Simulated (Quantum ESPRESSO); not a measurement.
# NbC (Niobocarbide): potentials for phonons, part 2 of 2

Wanted: the same phonon run on NbC (Niobocarbide) at several levels.

Quantum ESPRESSO 7.5; DFT LDA, scalar-relativistic, plane waves, PseudoDojo norm-conserving pseudopotentials.

So far. Step 5 (Zone-centre response): The acoustic modes at Γ come out as far as 0.8 cm⁻¹ from zero, where they should vanish, a small numerical error. The relaxed cell has a = 4.429 Å (conventional setting).

## (6) Zone-centre analysis

A rigid shift of the crystal must cost nothing, but grids and finite bases break this; the acoustic sum rule is imposed before the matrix is diagonalised again.

File dynmat.in:

```
&INPUT
  fildyn = 'g.dyn'
  asr    = 'simple'
  fileig = 'dynmat.eig'
/
```

The run is started by

```sh
> dynmat.x -in dynmat.in > dynmat.out
```

The program printed:

```text
[banner, memory and clock lines left out]
Program DYNMAT v.7.5

     Reading Dynamical Matrix from file g.dyn
     ...Force constants read
     ...epsilon and Z* not read (not found on file)
     A direction for q was not specified:TO-LO splitting will be absent

     Polarizability (A^3 units)
     multiply by 1.000000 for Clausius-Mossotti correction
         0.000000    0.000000    0.000000
         0.000000    0.000000    0.000000
         0.000000    0.000000    0.000000

     IR activities are in (D/A)^2/amu units

# mode   [cm-1]    [THz]      IR
    1     -0.00   -0.0000    0.0000
    2     -0.00   -0.0000    0.0000
    3     -0.00   -0.0000    0.0000
    4    552.88   16.5748    0.0000
    5    552.88   16.5748    0.0000
    6    552.88   16.5748    0.0000
```

It took 0.58 s on 1 thread of Intel Xeon 6975P-C (Granite Rapids), shared host.

Unit eigenvectors of the mass-weighted matrix after the sum rule; no LO-TO term. The modes at Γ (shares of kinetic energy by element, %):

```
mode  frequency (cm⁻¹)  symmetry  Nb %  C %
   1               0.0  acoustic    89   11
   2               0.0  acoustic    89   11
   3               0.0  acoustic    89   11
   4             552.9       T1u    11   89
   5             552.9       T1u    11   89
   6             552.9       T1u    11   89
```

Displacements in mode 5 (552.9 cm⁻¹), the largest set to 1:
```
Nb1  0.00  0.00 -0.13
C2   0.00  0.00  1.00
```

The rule moves no optical mode by more than 0.1 cm⁻¹.

## (7) Relaxing the cell and atoms, LDA, JTH PAW

Each level has its own equilibrium cell, and frequencies belong to that cell.

The potential files change with the level, under the same file names as before.

This step: DFT LDA, scalar-relativistic, plane waves, JTH PAW pseudopotentials (Quantum ESPRESSO 7.5).

File relax.in:

```
&CONTROL
  calculation   = 'vc-relax'
  prefix        = 'x'
  outdir        = './tmp'
  pseudo_dir    = './pseudo'
  tprnfor       = .true.
  tstress       = .true.
  forc_conv_thr = 2.0d-05
  etot_conv_thr = 1.0d-07
  nstep         = 40
/
&SYSTEM
  ibrav       = 0
  nat         = 2
  ntyp        = 2
  ecutwfc     = 60
  ecutrho     = 300.0
  occupations = 'smearing'
  smearing    = 'mv'
  degauss     = 0.02
/
&ELECTRONS
  conv_thr         = 1.0d-11
  mixing_beta      = 0.7
  electron_maxstep = 100
/
&IONS
/
&CELL
  press_conv_thr = 0.2
/
ATOMIC_SPECIES
 Nb     92.9064  Nb.upf
 C      12.0110  C.upf
CELL_PARAMETERS angstrom
    -2.214703860    0.000000000    2.214703860
     0.000000000    2.214703860    2.214703860
    -2.214703860    2.214703860    0.000000000
ATOMIC_POSITIONS crystal
 Nb     0.000000000   0.000000000   0.000000000
 C      0.500000000   0.500000000   0.500000000
K_POINTS automatic
 16 16 16 0 0 0
```

The run is started by

```sh
> OMP_NUM_THREADS=1 mpirun -n 4 pw.x -nk 4 -in relax.in > relax.out
```

The program printed:

```text
[banners, grids, parts of the stress and lines that vanish by symmetry left out]
[banner, memory and clock lines left out]
Program PWSCF v.7.5

[...]
kinetic-energy cutoff     =      60.0000  Ry
     charge density cutoff     =     300.0000  Ry
     scf convergence threshold =      1.0E-11
[...]
energy convergence thresh.=      1.0E-07
     force convergence thresh. =      2.0E-05
     press convergence thresh. =      2.0E-01
     Exchange-correlation= SLA PW NOGX NOGC
                           (   1   4   0   0   0   0   0)
[...]
48 Sym. Ops., with inversion, found
[...]
number of k points=   145  Marzari-Vanderbilt smearing, width (Ry)=  0.0200
[...]
End of self-consistent calculation
[...]
the Fermi energy is    18.8459 ev
!    total energy              =    -344.00892171 Ry
[...]
scf convergence threshold =      1.0E-13
[...]
press convergence thresh. =      2.0E-01
     Exchange-correlation= SLA PW NOGX NOGC
                           (   1   4   0   0   0   0   0)
[...]
48 Sym. Ops., with inversion, found
[...]
number of k points=   145  Marzari-Vanderbilt smearing, width (Ry)=  0.0200
[...]
c_bands:  1 eigenvalues not converged
[...]
End of self-consistent calculation
[...]
the Fermi energy is    18.9100 ev
!    total energy              =    -344.00893407 Ry
[...]
convergence has been achieved in  17 iterations
[...]
atom    1 type  1   force =    -0.00000000    0.00000000   -0.00000000
     atom    2 type  2   force =     0.00000000    0.00000000   -0.00000000
     Total force =     0.000000     Total SCF correction =     0.000000
[...]
total   stress  (Ry/bohr**3)                   (kbar)     P=        0.02
[...]
XML data file, charge density, pseudopotentials, collected wavefunctions
```

Wall time 40 s (4 MPI ranks).

Step by step:

```
step  energy less that of the first step (eV)  largest force (eV/Å)  pressure (GPa)  volume (Å³)
   1                                   0.0000                0.0000           -1.00        21.73
   2                                  -0.0001                0.0000            0.70        21.61
   3                                  -0.0002                0.0000            0.00        21.66
   4                                  -0.0002                0.0000            0.00        21.66
   5                                  -0.0002                0.0000            0.00        21.66
```

```
conventional cell, symmetrised  before  after  change
                         a (Å)   4.429  4.425  -0.1 %
                         b (Å)   4.429  4.425  -0.1 %
                         c (Å)   4.429  4.425  -0.1 %
              volume (Å³/atom)   10.86  10.83  -0.3 %
```

The relaxed structure:

```
Nb C
1.0
    -2.21247    0.00000    2.21247
     0.00000    2.21247    2.21247
    -2.21247    2.21247    0.00000
Nb C
1 1
Direct
  0.00000 0.00000 0.00000
  0.50000 0.50000 0.50000
```

Read from the output:

- volume per atom: 10.83 Å³
- pressure: 0.002 GPa

The volume changes by -0.3 % from the cell with which this run began.

## (8) Ground state, LDA, JTH PAW

File scf.in:

```
&CONTROL
  calculation = 'scf'
  prefix      = 'x'
  outdir      = './tmp'
  pseudo_dir  = './pseudo'
  tprnfor     = .true.
  tstress     = .true.
/
&SYSTEM
  ibrav       = 0
  nat         = 2
  ntyp        = 2
  ecutwfc     = 50.0
  ecutrho     = 250.0
  occupations = 'smearing'
  smearing    = 'mv'
  degauss     = 0.02
/
&ELECTRONS
  conv_thr         = 1.0d-12
  mixing_beta      = 0.7
  electron_maxstep = 100
/
ATOMIC_SPECIES
 Nb     92.9064  Nb.upf
 C      12.0110  C.upf
CELL_PARAMETERS angstrom
    -2.212467427    0.000000000    2.212467427
     0.000000000    2.212467427    2.212467427
    -2.212467427    2.212467427    0.000000000
ATOMIC_POSITIONS crystal
 Nb     0.000000000   0.000000000   0.000000000
 C      0.500000000   0.500000000   0.500000000
K_POINTS automatic
 16 16 16 0 0 0
```

The run is started by

```sh
> OMP_NUM_THREADS=1 mpirun -n 4 pw.x -nk 4 -in scf.in > scf.out
```

The program printed:

```text
[banners, grids, parts of the stress and lines that vanish by symmetry left out]
[banner, memory and clock lines left out]
Program PWSCF v.7.5

[...]
kinetic-energy cutoff     =      50.0000  Ry
     charge density cutoff     =     250.0000  Ry
     scf convergence threshold =      1.0E-12
[...]
Exchange-correlation= SLA PW NOGX NOGC
                           (   1   4   0   0   0   0   0)
[...]
48 Sym. Ops., with inversion, found
[...]
number of k points=   145  Marzari-Vanderbilt smearing, width (Ry)=  0.0200
[...]
End of self-consistent calculation
[...]
the Fermi energy is    18.9103 ev
!    total energy              =    -344.00855099 Ry
[...]
convergence has been achieved in  15 iterations
[...]
atom    1 type  1   force =     0.00000000    0.00000000   -0.00000000
     atom    2 type  2   force =     0.00000000   -0.00000000   -0.00000000
     Total force =     0.000000     Total SCF correction =     0.000000
[...]
total   stress  (Ry/bohr**3)                   (kbar)     P=       -1.47
[...]
XML data file, charge density, pseudopotentials, collected wavefunctions
```

The job ended after 9.4 s (4 MPI ranks).

This step gave:

* pressure: -0.147 GPa

## (9) Linear response at Γ, LDA, JTH PAW

It starts from a fresh copy of the ground state of step 8.

File ph.in:

```
phonons
&INPUTPH
  prefix       = 'x'
  outdir       = './tmp'
  fildyn       = 'g.dyn'
  tr2_ph       = 1.0d-18
  alpha_mix(1) = 0.4
  nmix_ph      = 8
/
0.000000000000 0.000000000000 0.000000000000
```

The run is started by

```sh
> OMP_NUM_THREADS=1 mpirun -n 4 ph.x -nk 4 -in ph.in > ph.out
```

The program printed:

```text
[banners, grids, parts of the stress and lines that vanish by symmetry left out]
[banner, memory and clock lines left out]
Program PHONON v.7.5

[...]
Exchange-correlation= PW
                           (   1   4   0   0   0   0   0)
[...]
kinetic-energy cut-off    =      50.0000  Ry
     charge density cut-off    =     250.0000  Ry
     convergence threshold     =      1.0E-18
[...]
Exchange-correlation= PW
                           (   1   4   0   0   0   0   0)
[...]
q = (   0.0000000   0.0000000   0.0000000 )
     49 Sym.Ops. (with q -> -q+G )
     G cutoff =  221.3919  (   9721 G-vectors)     FFT grid: ( 30, 30, 30)
     G cutoff =  177.1135  (   6879 G-vectors)  smooth grid: ( 27, 27, 27)
     number of k points=   145  Marzari-Vanderbilt smearing, width (Ry)=  0.0200
[...]
Mode symmetry, O_h (m-3m)  point group:
[...]
Representation #   1 modes #   1   2   3
[...]
End of self-consistent calculation
     Convergence has been achieved
     Representation #   2 modes #   4   5   6
[...]
End of self-consistent calculation
     Convergence has been achieved
[...]
q = (    0.000000000   0.000000000   0.000000000 )
[...]
freq (    1) =       0.033113 [THz] =       1.104516 [cm-1]
     freq (    2) =       0.033113 [THz] =       1.104516 [cm-1]
     freq (    3) =       0.033113 [THz] =       1.104516 [cm-1]
     freq (    4) =      16.600298 [THz] =     553.726355 [cm-1]
     freq (    5) =      16.600298 [THz] =     553.726355 [cm-1]
     freq (    6) =      16.600298 [THz] =     553.726355 [cm-1]
[...]
Mode symmetry, O_h (m-3m)  point group:
     freq (   1-   3) =          1.1  [cm-1]   --> T_1u G_15  G_4- I
     freq (   4-   6) =        553.7  [cm-1]   --> T_1u G_15  G_4- I
```

Wall time 1.7 min (4 MPI ranks); 6.7 min of CPU time.

Read from the output:

```yaml
largest_acoustic_frequency_at_the_zone_centre_before_the_sum_rule: 1.1 cm⁻¹
highest_optical_zone_centre_mode_no_lo_to_term: 553.7 cm⁻¹
lowest_optical_zone_centre_mode: 553.7 cm⁻¹
```

The acoustic modes at Γ come out as far as 1.1 cm⁻¹ from zero, where they should vanish, a small numerical error.

## (10) Modes with the sum rule, LDA, JTH PAW

dynmat.in is that of step 6.

The run is started by

```sh
> dynmat.x -in dynmat.in > dynmat.out
```

The program printed:

```text
[banner, memory and clock lines left out]
Program DYNMAT v.7.5

     Reading Dynamical Matrix from file g.dyn
     ...Force constants read
     ...epsilon and Z* not read (not found on file)
     A direction for q was not specified:TO-LO splitting will be absent

     Polarizability (A^3 units)
     multiply by 1.000000 for Clausius-Mossotti correction
         0.000000    0.000000    0.000000
         0.000000    0.000000    0.000000
         0.000000    0.000000    0.000000

     IR activities are in (D/A)^2/amu units

# mode   [cm-1]    [THz]      IR
    1      0.00    0.0000    0.0000
    2      0.00    0.0000    0.0000
    3      0.00    0.0000    0.0000
    4    553.72   16.6000    0.0000
    5    553.72   16.6000    0.0000
    6    553.72   16.6000    0.0000
```

It took 0.56 s on 1 thread.

Unit eigenvectors of the mass-weighted matrix after the sum rule; no LO-TO term. The modes at Γ (shares of kinetic energy by element, %):

```
mode  frequency (cm⁻¹)  symmetry  Nb %  C %
   1               0.0  acoustic    89   11
   2               0.0  acoustic    89   11
   3               0.0  acoustic    89   11
   4             553.7       T1u    11   89
   5             553.7       T1u    11   89
   6             553.7       T1u    11   89
```

With LDA and JTH PAW the highest optical mode lies at 554 cm⁻¹, +0.2 % from the first level, in a cell 0.3 % smaller.

## (11) All levels side by side

Simple sum rule. Levels:

```
functional                  potentials  ecutwfc (Ry)    k mesh  volume (Å³/atom)  pressure (GPa)  gap (eV)  optical mode 1 (cm⁻¹)  optical mode 2 (cm⁻¹)  optical mode 3 (cm⁻¹)  mean ε∞  CPU time (s)
       LDA  PseudoDojo norm-conserving            82  16x16x16             10.86           -0.09         0                  552.9                  552.9                  552.9        –         646.5
       LDA                     JTH PAW            50  16x16x16             10.83           -0.15         0                  553.7                  553.7                  553.7        –         440.9
```

## (12) Results

| Property | Result |
| --- | --- |
| space group after relaxation | Fm-3m |
| volume per atom | 10.9 Å³ |
| highest optical zone-centre mode (no LO-TO term) | 552.9 cm⁻¹ |
| imaginary optical modes at the zone centre, first level (no q mesh in this session) | none |
| highest listed optical mode, LDA with PseudoDojo NC | 552.9 cm⁻¹ |
| highest listed optical mode, LDA with JTH PAW | 553.7 cm⁻¹ |

**Reading.** Counted from their means, the levels span 0.3 % in volume and 0.2 % in the highest listed mode, with one functional throughout. Left out of this account: PBE+D3(BJ) with GBRV ultrasoft, since it is gradient-corrected and no frozen-mode check or second program bears its response out; PBE with PseudoDojo NC, since it is gradient-corrected and no frozen-mode check or second program bears its response out; PBEsol with PseudoDojo NC, since it is gradient-corrected and no frozen-mode check or second program bears its response out; Wu-Cohen GGA with GBRV ultrasoft, since it is gradient-corrected and no frozen-mode check or second program bears its response out; vdW-DF-cx with GBRV ultrasoft, since it is gradient-corrected and no frozen-mode check or second program bears its response out. What is said of the levels holds for those shown. At the LDA level the optical modes of NbC (Niobocarbide) at the zone centre lie at 553 cm⁻¹. These are harmonic frequencies at zero temperature: anharmonic shifts and linewidths and thermal expansion are left out. In a metal the frequencies hang on the k mesh and the smearing, most of all near Kohn anomalies. The runs are without spin polarisation, although the cell has an odd electron count or an open d or f shell, so a magnetic state was not tested.

[Host names and launcher messages were left out of these logs when they were recorded.]

[Logs are printed without paths, hosts, clocks, repeated set-up lines and the standing remarks that a program may print on its own settings, such as how far it seeks lower states.]

[Hosts, paths, dates, database ids (printed as entryN), source tags and the programs' standing remarks are cut or masked in the printed files.]
